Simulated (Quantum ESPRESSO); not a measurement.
## SrAs2Pd2 (I4/mmm): zone-centre phonons

It takes space group I4/mmm (No. 139, tetragonal). Conventional cell: a = 4.306 Å, b = 4.306 Å, c = 10.188 Å, α = 90.00°, β = 90.00°, γ = 90.00°. Nearest to Sr lie 10 As at 3.29 to 3.84 Å and 8 Pd at 3.33 Å. As has 1 As at 2.50 Å and 4 Pd at 2.51 Å and 5 Sr at 3.29 to 3.84 Å nearest. Pd has 4 As at 2.51 Å and 4 Pd at 3.04 Å and 4 Sr at 3.33 Å nearest. Farther neighbours are not listed.

```xyz
5
Lattice="-2.1528 2.1528 5.0940 2.1528 -2.1528 5.0940 2.1528 2.1528 -5.0940" Properties=species:S:1:pos:R:3 pbc="T T T"
Sr    0.0000    0.0000    0.0000
As    0.0000    0.0000    6.3449
As    0.0000    0.0000    3.8431
Pd    0.0000    2.1528    2.5470
Pd    2.1528    0.0000    2.5470
```

```yaml
method: DFT LDA, scalar-relativistic, plane waves, GBRV ultrasoft pseudopotentials
program: Quantum ESPRESSO 7.5
settings_of_one_run: cutoff 40 Ry, 6×6×6 k-mesh, Marzari-Vanderbilt occupations, smearing width 0.02 Ry, response threshold 1.00e-18, q point (0, 0, 0)
notes: These are harmonic frequencies at zero temperature: anharmonic shifts and linewidths and thermal expansion are left out. In a metal the frequencies hang on the k mesh and the smearing, most of all near Kohn anomalies. The structure comes from a database and need not be the phase that is stable at ambient conditions.
space_group_after_relaxation: I4/mmm
volume_per_atom: 18.9 Å³
highest_optical_zone_centre_mode_no_lo_to_term: 228.9 cm⁻¹
lowest_optical_zone_centre_mode: 33.2 cm⁻¹
imaginary_optical_modes_at_the_zone_centre_no_q_mesh_in_this_session: none
```

At the LDA level the optical modes of SrAs2Pd2 (I4/mmm) at the zone centre run from 33 to 229 cm⁻¹. Of the 12 optical modes, 6 are Raman active alone and 6 are infrared active alone; inversion symmetry keeps the two sets apart.

Wall times in the study that this comes from, which may hold more runs than are used here (LDA, SrAs2Pd2, 5 atoms, k-mesh 6×6×6), on shared hosts:

| program | run | cutoff | hardware | runs | wall time |
| --- | --- | --- | --- | --- | --- |
| Quantum ESPRESSO's pw.x | SCF | 40 Ry | 4 MPI ranks of Arm Neoverse V1 | 2 | 29 to 42 s each |
| Quantum ESPRESSO's pw.x | cell relaxation | 48 Ry | 4 MPI ranks of Arm Neoverse V1 | 1 | 9.3 min |
| Quantum ESPRESSO's ph.x | phonons by linear response | 40 Ry | 4 MPI ranks of Arm Neoverse V1 | 1 | 25 min |
| Quantum ESPRESSO's dynmat.x | zone-centre modes, IR and Raman | 40 Ry | 1 thread of Arm Neoverse V1 | 1 | 0.47 s |
| Quantum ESPRESSO's dynmat.x | zone-centre modes, IR and Raman (altered settings) | 40 Ry | 1 thread of Arm Neoverse V1 | 1 | 0.46 s |

Each time is that of one step. Some steps read the files of earlier runs, which need not all be listed here.

[Host names and launcher messages were left out of these logs when they were recorded.]

[Logs are printed without paths, hosts, clocks, repeated set-up lines and the standing remarks that a program may print on its own settings, such as how far it seeks lower states.]

[Hosts, paths, dates, database ids (printed as entryN), source tags and the programs' standing remarks are cut or masked in the printed files.]
